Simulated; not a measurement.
# Bands by layer and vacuum level of monolayer T-MgI2, strain +2 %, part 2 of 2

Wanted: the bands by layer, the work function or ionisation potential, and valence spectra of monolayer T-MgI2, strain +2 %. Spin–orbit coupling is left out of the bands unless a step names it.

DFT, PBEsol, plane-wave PAW, scalar-relativistic; PAW set soft_1.

So far, gap on the k-mesh (eV): step 2 (relaxing the atoms) 3.69.

### Step 3. Bands by layer

The main run: bands along the zone's path, the projected DOS and the planar potential.

Input file input.yaml:

```yaml
crystal:
  lattice:
    - [4.2228000002, 0.0, 0.0]
    - [-2.1114000001, 3.6570520753, 0.0]
    - [0.0, 0.0, 18.44]
  atoms:
    - { symbol: I, position: [0.3333333333, 0.6666666667, 0.5881152035] }
    - { symbol: Mg, position: [0.0, 0.0, 0.5] }
    - { symbol: I, position: [0.6666666667, 0.3333333333, 0.4118847965] }
kpoints:
  mp_grid: { grid: [6, 6, 1] }
scf:
  occupations: { method: fermi_dirac, width: 0.02 }
  n_extra_bands: 8
hamiltonian:
  xc: pbesol
  pseudopotentials: { kind: paw, paw: { folder: soft_1 }, xc_functional: pbe }
output:
  forces: true
  write_potential: true
  volumetric_format: []
  dos:
    projected: true
    de: 0.05
    e_range: [-30, 12]
    method: { smearing: { sigma: 0.12, scheme: gaussian } }
  eigenstates:
    kpoints:
      - [0.33333333, 0.33333333, 0.0]
      - [0.31666667, 0.31666667, 0.0]
      - [0.3, 0.3, 0.0]
      - [0.28333333, 0.28333333, 0.0]
      - [0.26666667, 0.26666667, 0.0]
      - [0.25, 0.25, 0.0]
      # [... 40 more points ...]
      - [0.36666667, 0.26666667, 0.0]
      - [0.35, 0.3, 0.0]
    e_range: [-8.0, 6.0]
    unfold:
      supercell_matrix: [[1, 0, 0], [0, 1, 0], [0, 0, 1]]
      layers:
        axis: 3
        edges: [0.194965, 0.433913, 0.467462, 0.532538, 0.566087, 0.805035]
```

Run with:

```
$ dft run input.yaml --threads 4 --pin off --max-ram 11264MiB --backend cpu --events-out ev --progress --plain --runs-dir out
```

Numbers of over 12 decimals in the logs are rounded to 6 here.

What it wrote:

```text
[...]
Crystal: 3 atoms, lattice volume = 284.769 Å³
Basis set: ecut = 420 eV, 5503 PW (Γ), exchange–correlation on 60×60×250 points (8 copies of the dense FFT grid, shifted against one another)
Bands: 30, of which v1, the nominal top of the filled ones, is band 22 counted from 1 (21 counted from 0)
Symmetry: 12 space group operations
[...]
k-points: 7 of 36
[...]
SCF iter   7: F=-16779.979811 eV  HF=-16779.979811 eV  |F-HF|=1.57e-8  |Δ(HF+E_count)|=   4.40e-7  Δρ=1.86e-6  dr2=1.00e-8  ethr=2.27e-10  ⟨swp⟩=15.3  Hψ=1606  notcnv=0
SCF 1 converged in 7 iterations: F = -16779.979811 eV  dr2 = 1.00e-8
[...]
NSCF: frozen V_eff on 48 k-points
[...]
SCF converged after 7 iterations
Free energy (F): -16779.979811 eV
[...]
Internal energy: -16779.979811 eV  (E = F + TS)
E sigma→0 (E₀):  -16779.979811 eV
Fermi energy:    -0.679565 eV
[...]
--- Forces (eV/Å), atoms counted from 1 ---
  atom   1  I      0.00000000     0.00000000     0.04412821
  atom   2  Mg    -0.00000000    -0.00000000     0.00000000
  atom   3  I      0.00000000    -0.00000000    -0.04412821
  max |Σ_I F_I| component: 1.39e-17 eV/Å
--- Band table (eV; the first three rows and the last of 7) ---
  k-point 0: bands = [... 18 lower, -2.8321, -2.8321, -2.5228, -2.5228, 1.4865, 2.2666, 3.6875, 3.7879, ... 4 higher]
  k-point 1: bands = [... 18 lower, -3.2259, -3.1192, -2.8221, -2.5814, 2.1400, 2.9206, 3.6292, 3.8166, ... 4 higher]
  k-point 2: bands = [... 18 lower, -3.8349, -3.5288, -2.8955, -2.7879, 1.5698, 3.0237, 3.6643, 4.6445, ... 4 higher]
  k-point 6: bands = [... 18 lower, -4.8603, -4.2697, -3.1007, -3.1007, 2.0974, 4.1981, 4.1981, 5.3045, ... 4 higher]
```

Wall time 11 s (4 threads of Intel Xeon at 2.50GHz (Skylake/Cascade Lake), shared host); peak memory 0.63 GiB.

This step gave:

- free energy: -16779.9798 eV
- Fermi energy: -0.6796 eV
- zero of energy: valence-band maximum
- share of occupied states in no projected shell: 0.0139 of the occupied states in the window

A(k,E), total over k along the path and E. Zero: valence-band maximum.

Ten even steps from '0' (0.02 eV⁻¹) to '9' (5.09 eV⁻¹), each cell a mean:
```
333465334544444554443222344543
122234654467776554322111124321
000001134421112222222334431000
000001111122112221111111000000
222221111221212222210000001222
000000000012221000012211221000
000000000000000000000001000000
000000000000000000000000000000
000000000000000000000000000000
000000000000000000000000000000
000000000000000000000000000000
000000000112221110000000000000
222223456789998755444433332222
333345433442223454433334333333
122222343100000122233333443321
433333310000000001221000002334
333222222222222222222222222233
222211000000000000012222222222
000000000000000000000000000000
000000000000000000000000000000
000000000000000000000000000000
000000000000000000000000000000
```
Columns: k along the path (Å⁻¹) from 0 to 2.35; rows upwards: E (eV) from -5.86 to 7.17.

A(k,E), top over k along the path and E. Zero: valence-band maximum.

Values in eV⁻¹, 12 rows by 16 columns, each cell a mean:
```
0.43 0.49 0.70 0.68 0.54 0.60 0.68 0.64 0.64 0.64 0.52 0.35 0.33 0.48 0.71 0.45
0.05 0.08 0.16 0.29 0.50 0.40 0.21 0.30 0.42 0.33 0.34 0.42 0.45 0.38 0.08 0.05
0.19 0.19 0.18 0.17 0.19 0.28 0.36 0.33 0.23 0.20 0.17 0.09 0.06 0.12 0.19 0.19
0.02 0.02 0.02 0.02 0.02 0.04 0.09 0.06 0.03 0.02 0.06 0.14 0.17 0.10 0.03 0.02
0.01 0.01 0.01 0.01 0.02 0.02 0.02 0.02 0.02 0.02 0.02 0.02 0.02 0.02 0.01 0.01
0.02 0.02 0.02 0.03 0.03 0.04 0.05 0.05 0.04 0.03 0.03 0.03 0.02 0.02 0.02 0.02
0.16 0.21 0.26 0.36 0.59 0.82 1.05 0.94 0.64 0.50 0.44 0.35 0.30 0.24 0.18 0.15
0.49 0.59 0.64 0.66 0.69 0.57 0.35 0.46 0.72 0.65 0.64 0.70 0.74 0.74 0.62 0.49
0.68 0.54 0.48 0.43 0.21 0.09 0.07 0.08 0.14 0.31 0.32 0.23 0.17 0.25 0.50 0.68
0.28 0.27 0.24 0.18 0.15 0.17 0.17 0.17 0.16 0.17 0.24 0.33 0.38 0.37 0.30 0.28
0.02 0.02 0.02 0.02 0.01 0.01 0.01 0.01 0.01 0.01 0.02 0.03 0.04 0.03 0.03 0.02
0.01 0.01 0.01 0.01 0.01 0.01 0.01 0.01 0.01 0.01 0.01 0.01 0.01 0.01 0.01 0.01
```
Columns: k along the path (Å⁻¹) from 0 to 2.35; rows upwards: E (eV) from -5.86 to 7.17.

A(k,E), middle over k along the path and E. Zero: valence-band maximum.

Values in eV⁻¹, 12 rows by 16 columns, each cell a mean:
```
0.46 0.47 0.53 0.44 0.35 0.49 0.59 0.55 0.48 0.35 0.25 0.19 0.19 0.35 0.60 0.48
0.06 0.08 0.14 0.20 0.31 0.24 0.09 0.15 0.25 0.20 0.21 0.27 0.28 0.24 0.07 0.06
0.27 0.26 0.24 0.22 0.18 0.18 0.20 0.20 0.18 0.22 0.20 0.09 0.06 0.14 0.25 0.27
0.02 0.02 0.02 0.01 0.01 0.02 0.05 0.03 0.02 0.02 0.06 0.18 0.21 0.13 0.03 0.02
0.01 0.01 0.01 0.01 0.01 0.01 0.01 0.01 0.01 0.01 0.01 0.01 0.01 0.01 0.01 0.01
0.01 0.01 0.01 0.01 0.01 0.01 0.02 0.01 0.01 0.01 0.01 0.01 0.01 0.01 0.01 0.01
0.06 0.08 0.09 0.11 0.14 0.19 0.25 0.22 0.15 0.12 0.11 0.09 0.08 0.08 0.07 0.06
0.18 0.18 0.17 0.19 0.22 0.19 0.12 0.15 0.23 0.20 0.23 0.30 0.33 0.30 0.21 0.18
0.30 0.28 0.27 0.23 0.14 0.08 0.07 0.07 0.11 0.19 0.17 0.11 0.08 0.12 0.25 0.30
0.18 0.18 0.17 0.17 0.17 0.19 0.20 0.20 0.18 0.17 0.18 0.20 0.22 0.21 0.19 0.18
0.01 0.01 0.01 0.01 0.01 0.01 0.01 0.01 0.01 0.01 0.01 0.02 0.02 0.02 0.02 0.01
0.00 0.00 0.00 0.00 0.00 0.00 0.00 0.00 0.00 0.00 0.00 0.00 0.01 0.00 0.00 0.00
```
Columns: k along the path (Å⁻¹) from 0 to 2.35; rows upwards: E (eV) from -5.86 to 7.17.

Peaks of A(k,E) at the labelled points: for each region the eleven nearest the zero at most, each over 6 % of that point's highest, and the highest may be left out; weight and spread sum the levels within three half widths or 0.3 eV, so near peaks share levels. Peaks of the spectral function, the first 40 of 62 rows:

```tsv
point	weight on	E (eV)	A (1/eV)	weight near the peak	rms spread of levels (eV)
K	total	-3.04	2.353	1	0
K	total	-2.34	4.498	2	0
K	total	-1.76	2.478	1	0
K	total	-0.58	4.321	2	0
K	total	4.62	2.155	1	0
K	total	6.72	4.296	2	0
K	top	-3.04	0.631	0.265	0
K	top	-2.34	1.307	0.577	0
K	top	-1.76	0.882	0.367	0
K	top	-0.58	1.392	0.644	0
K	top	4.62	0.531	0.246	0
K	top	6.72	1.159	0.538	0
K	middle	-3.04	0.418	0.18	0
K	middle	-2.34	0.796	0.363	0
K	middle	-1.78	0.142	0.037	0
K	middle	-0.58	0.566	0.262	0
K	middle	4.62	0.746	0.348	0
K	middle	6.72	1.272	0.595	0
Γ	total	-2.8	2.163	1	0
Γ	total	-0.32	6.434	5	0.175
Γ	total	-0.02	5.345	5	0.175
Γ	total	4	2.245	1	0
Γ	total	4.78	2.285	1	0
Γ	total	6.28	4.523	4	0.188
Γ	total	6.62	5.018	4	0.188
Γ	top	-2.8	0.551	0.254	0
Γ	top	-0.32	2.122	1.681	0.175
Γ	top	-0.02	1.865	1.681	0.175
Γ	top	4	0.592	0.263	0
Γ	top	4.78	0.632	0.278	0
Γ	top	6.28	1.268	0.945	0.179
Γ	top	6.62	0.969	0.945	0.179
Γ	middle	-2.8	0.662	0.31	0
Γ	middle	-0.34	0.618	0.432	0.169
Γ	middle	-0.04	0.375	0.432	0.169
Γ	middle	4	0.379	0.17	0
Γ	middle	4.78	0.321	0.139	0
Γ	middle	6.62	1.534	0.779	0.106
M	total	-3.38	2.26	1	0
M	total	-2.72	2.288	1	0
```

The DOS has structure finer than the step of the table below, so its rows give means over 1 eV, whole bins alone (the curve runs from -13.5 to 7.47 eV). Peaks (eV: height): total -11.0: 9.18, -0.6: 7.96, -0.3: 8.78, 6.2: 7.95; I 5p -2.4: 3.50, -1.2: 6.16, -0.6: 7.79, -0.3: 8.70; I 5s -11.0: 9.08; Mg 3s -3.1: 0.915, 4.1: 0.732, 4.4: 1.56, 4.7: 1.27; Mg 3p* 5.5: 2.89, 6.2: 7.52, 6.8: 5.29, 7.4: 7.54.

* holds the states left over by the projection beside any projected weight of its own. DOS against E, zero at the valence-band maximum; means over each step; values in states/eV/cell:

```tsv
E (eV)	total	I 5p	I 5s	Mg 3s	Mg 3p*
-13	0	0	0	0	0
-12	0.458	0.00395	0.384	0.0698	2.0e-4
-11	3.54	0.0191	3.44	0.0792	0.00517
-10	0	0	0	0	0
-9	0	0	0	0	0
-8	0	0	0	0	0
-7	0	0	0	0	0
-6	0	0	0	0	0
-5	0	0	0	0	0
-4	0.0227	0.0165	2.4e-4	0.00582	1.5e-4
-3	2.56	1.99	0.0801	0.463	0.0297
-2	2.18	2.09	0.00638	0.0170	0.0673
-1	4.38	4.26	0.00760	0.0156	0.0923
0	2.85	2.82	5.5e-4	8.5e-4	0.0281
1	0	0	0	0	0
2	0	0	0	0	0
3	0.00688	0.00150	8.0e-5	0.00395	0.00134
4	1.14	0.270	0.0234	0.591	0.253
5	1.33	0.226	0.0382	0.453	0.608
6	3.32	0.0785	0.00805	0.0926	3.14
```

This run's widths, added to any smearing of the DOS itself: Gaussian 0.6 eV, Lorentzian 0.1 eV plus 0.05 an eV of depth. Table of intensity by binding energy, zero at the valence-band maximum; values in % of the maximum within 13 eV:

```tsv
binding energy (eV)	21.2 eV	100 eV	1486.7 eV	5950 eV
-1.0	1.52	0.929	1.60	1.63
-0.5	6.19	3.32	6.27	6.31
0.0	48.0	24.5	48.0	48.0
0.5	99.3	51.0	99.3	99.3
1.0	70.6	37.0	70.8	70.8
1.5	53.4	28.7	53.6	53.7
2.0	37.6	21.2	38.1	38.2
2.5	42.8	29.1	44.9	45.4
3.0	33.8	30.1	37.1	37.2
3.5	12.9	12.4	14.2	14.2
4.0	2.82	2.76	3.23	3.32
4.5	1.13	1.26	1.43	1.56
5.0	0.678	0.946	0.990	1.14
5.5	0.467	0.860	0.815	0.992
6.0	0.345	0.874	0.753	0.966
6.5	0.267	0.960	0.761	1.02
7.0	0.214	1.12	0.829	1.16
7.5	0.176	1.38	0.968	1.40
8.0	0.147	1.80	1.21	1.79
8.5	0.125	2.51	1.64	2.46
9.0	0.107	3.81	2.44	3.71
9.5	0.0935	6.62	4.19	6.42
10.0	-	14.7	9.21	14.2
10.5	-	44.7	28.0	43.3
11.0	-	96.1	60.0	92.7
11.5	-	75.7	46.8	72.1
12.0	-	30.3	18.6	28.6
12.5	-	11.2	6.92	10.6
13.0	-	5.45	3.39	5.19
13.5	-	3.25	2.03	3.11
```

Maxima picked by a test of local sharpness, so broad peaks and shoulders can be missing; peaks within 0.45 eV of a curve's cut are left out. Valence peaks, by row:

```tsv
photon energy (eV)	binding energy (eV)	height (% of the maximum within 13 eV)	main shell	its share (%)
21.2	2.607	43.38	I 5p	99.26
21.2	0.5068	100	I 5p	99.97
100	11.11	100	I 5s	98.05
100	2.757	32.75	I 5p	62.39
100	0.5068	51.35	I 5p	96.94
1487	11.11	62.37	I 5s	98.94
1487	2.607	46.06	I 5p	93.22
1487	0.5068	100	I 5p	99.68
5950	11.11	96.31	I 5s	99.47
5950	2.607	46.52	I 5p	92.23
5950	0.5068	100	I 5p	99.6
```

From the valence-band maximum. The planar mean, electrostatic potential by z:

```tsv
z (Å)	planar mean, electrostatic potential (eV)
0.0	6.57
0.5	6.57
1.0	6.57
1.5	6.57
2.0	6.57
2.5	6.57
3.0	6.57
3.5	6.57
4.0	6.57
4.5	6.57
5.0	6.55
5.5	6.47
6.0	6.11
6.5	4.54
7.0	-1.33
7.5	-3.36
8.0	-3.87
8.5	-1.13
9.0	-4.16
9.5	-3.61
10.0	-1.41
10.5	-3.91
11.0	-3.30
11.5	-0.724
12.0	4.86
12.5	6.19
13.0	6.49
13.5	6.55
14.0	6.57
14.5	6.57
15.0	6.57
15.5	6.57
16.0	6.57
16.5	6.57
17.0	6.57
17.5	6.57
18.0	6.57
```

Shapes are the site's partial DOS without matrix elements, which overweights lines from ligand s bands. The intensity, Mg L2,3 by emission energy less the core level's binding energy, zero at the valence-band maximum; read off at these points:

emission energy less the core level's binding energy (eV), intensity, Mg L2,3 (% of the unpolarised maximum) and a bar:
```
   -13.50        0.7 
   -13.00        1.3 
   -12.50        3.1 #
   -12.00       10.7 ###
   -11.50       20.9 ######
   -11.43       20.9 ######
   -11.00       12.6 ####
   -10.50        3.9 #
   -10.00        1.5 
    -9.50        0.8 
    -9.00        0.5 
    -8.50        0.4 
    -8.00        0.3 
    -7.50        0.3 
    -7.00        0.3 
    -6.50        0.3 
    -6.00        0.4 
    -5.50        0.5 
    -5.00        0.7 
    -4.50        1.3 
    -4.00        4.2 #
    -3.50       38.7 ############
    -3.00       98.9 ##############################
    -2.50       37.1 ###########
    -2.00        6.1 ##
    -1.50        5.7 ##
    -1.00        3.2 #
    -0.50        2.9 #
     0.00        0.4 
     0.50        0.2 
     1.00        0.2
```

Shapes are the site's partial DOS without matrix elements, which overweights lines from ligand s bands. Emission peaks, by row:

```tsv
line	energy (eV)	height (%)
Mg L2,3	-11.46	21.03
Mg L2,3	-3.007	100
Mg L2,3	-1.707	6.608
```

The spectra weight each projected shell by its atomic cross section (Dirac–Hartree–Slater) and angular factor, for linear light with the analyser at 30° from the polarisation. Broadening, on top of any smearing of the DOS itself: a Gaussian of 0.6 eV and a Lorentzian of 0.1 eV plus 0.05 times the binding energy (full widths), Fermi edge at 20 K. Each atom is damped by exp[−depth/(λ cos θ)], θ = 30° from the normal, λ from the universal curve. Curves are cut 10 eV under the photon energy, above any shell that the free atom's threshold puts out of reach, or at the lower edge of the window: 10 eV at 21.2 eV, 13.6 eV at 100 eV, 13.6 eV at 1486.7 eV and 13.6 eV at 5950 eV. A star in tables and legends marks shells that hold the states left over by the projection (1.4 % of the filled ones), a stand-in for orbitals that the files don't project on. Dipole terms alone, which is rough above 3 keV; no background, satellites or final-state effects.

How the area divides among the shells (%):

```tsv
shell	21.2 eV	100 eV	1486.7 eV	5950 eV
I 5s	0.0	56.3	32.0	42.3
I 5p	99.7	37.1	67.0	57.2
Mg 3s	0.3	5.7	1.0	0.5
```

Regions along c: top from 10.4 to 14.8 Å, middle from 8.6 to 9.8 Å.

States with weight above 0.08 nearest the zero at K of the zone, within the window kept, -3.4 to 7.2 eV (levels that the program groups as degenerate share a row):

```tsv
E (eV)	weight, total	weight, top	weight, middle
-3.04	1.00	0.27	0.18
-2.34	2.00	0.58	0.36
-1.75	1.00	0.37	0.04
-0.58	2.00	0.64	0.26
4.62	1.00	0.25	0.35
6.72	2.00	0.54	0.59
```

States with weight above 0.08 nearest the zero at Γ of the zone, within the window kept, -3.4 to 7.2 eV (levels that the program groups as degenerate share a row):

```tsv
E (eV)	weight, total	weight, top	weight, middle
-2.80	1.00	0.25	0.31
-0.42	1.00	0.30	0.13
-0.31	2.00	0.67	0.18
0.00	2.00	0.71	0.12
4.01	1.00	0.26	0.17
4.79	1.00	0.28	0.14
6.21	1.00	0.25	0.04
6.31	1.00	0.34	0.04
6.63	2.00	0.35	0.71
```

States with weight above 0.08 nearest the zero at M of the zone, within the window kept, -3.4 to 7.2 eV (levels that the program groups as degenerate share a row):

```tsv
E (eV)	weight, total	weight, top	weight, middle
-3.38	1.00	0.27	0.18
-2.72	1.00	0.31	0.14
-1.18	1.00	0.31	0.17
-1.17	1.00	0.31	0.13
-0.53	1.00	0.30	0.17
-0.38	1.00	0.37	0.03
3.69	1.00	0.22	0.29
5.52	1.00	0.30	0.13
5.87	1.00	0.29	0.23
6.89	1.00	0.34	0.14
```

The largest force component on a free atom is 0.044 eV/Å, a little over the usual target of 0.03 eV/Å.

### Step 4. Summary of results

```
ionisation potential          : 6.57 eV
electron affinity (Kohn–Sham) : 2.88 eV
```

The valence top of monolayer T-MgI2, strain +2 % lies 6.57 eV below the vacuum and the lowest empty level 2.88 eV. The gap on the path is indirect, from a point between K and Γ to M. At 21.2 eV the valence spectrum has its highest listed peaks within 9.55 eV at 0.5 eV (I 5p) and 2.6 eV (I 5p). At 1486.7 eV the valence spectrum has its highest listed peaks within 13 eV at 0.5 eV (I 5p), 2.6 eV (I 5p) and 11.1 eV (I 5s). The shell named is the one with most of the intensity, cross sections included, not always the one with most states there. In the main run, from 1486.7 eV towards hard X-rays the I 5s share grows by 10 points, as its cross section falls more slowly with photon energy than those of the shells it gains on. The strain counts from the parent's lattice, not from this functional's own. Spin–orbit coupling is left out, which matters for the heavy atoms here. The affinity uses the Kohn–Sham gap, which is too small, so the true affinity is lower and the true ionisation potential usually higher.

[Logs are printed without paths, hosts, clocks, repeated set-up lines and the standing remarks that a program may print on its own settings, such as how far it seeks lower states.]

[Hosts, paths, dates, database ids (printed as entryN), source tags and the programs' standing remarks are cut or masked in the printed files.]

[Maps of the electrostatic potential energy from the program leave out the sawtooth potential of an applied field or a dipole correction, so their vacuum need not be flat; work functions include it.]
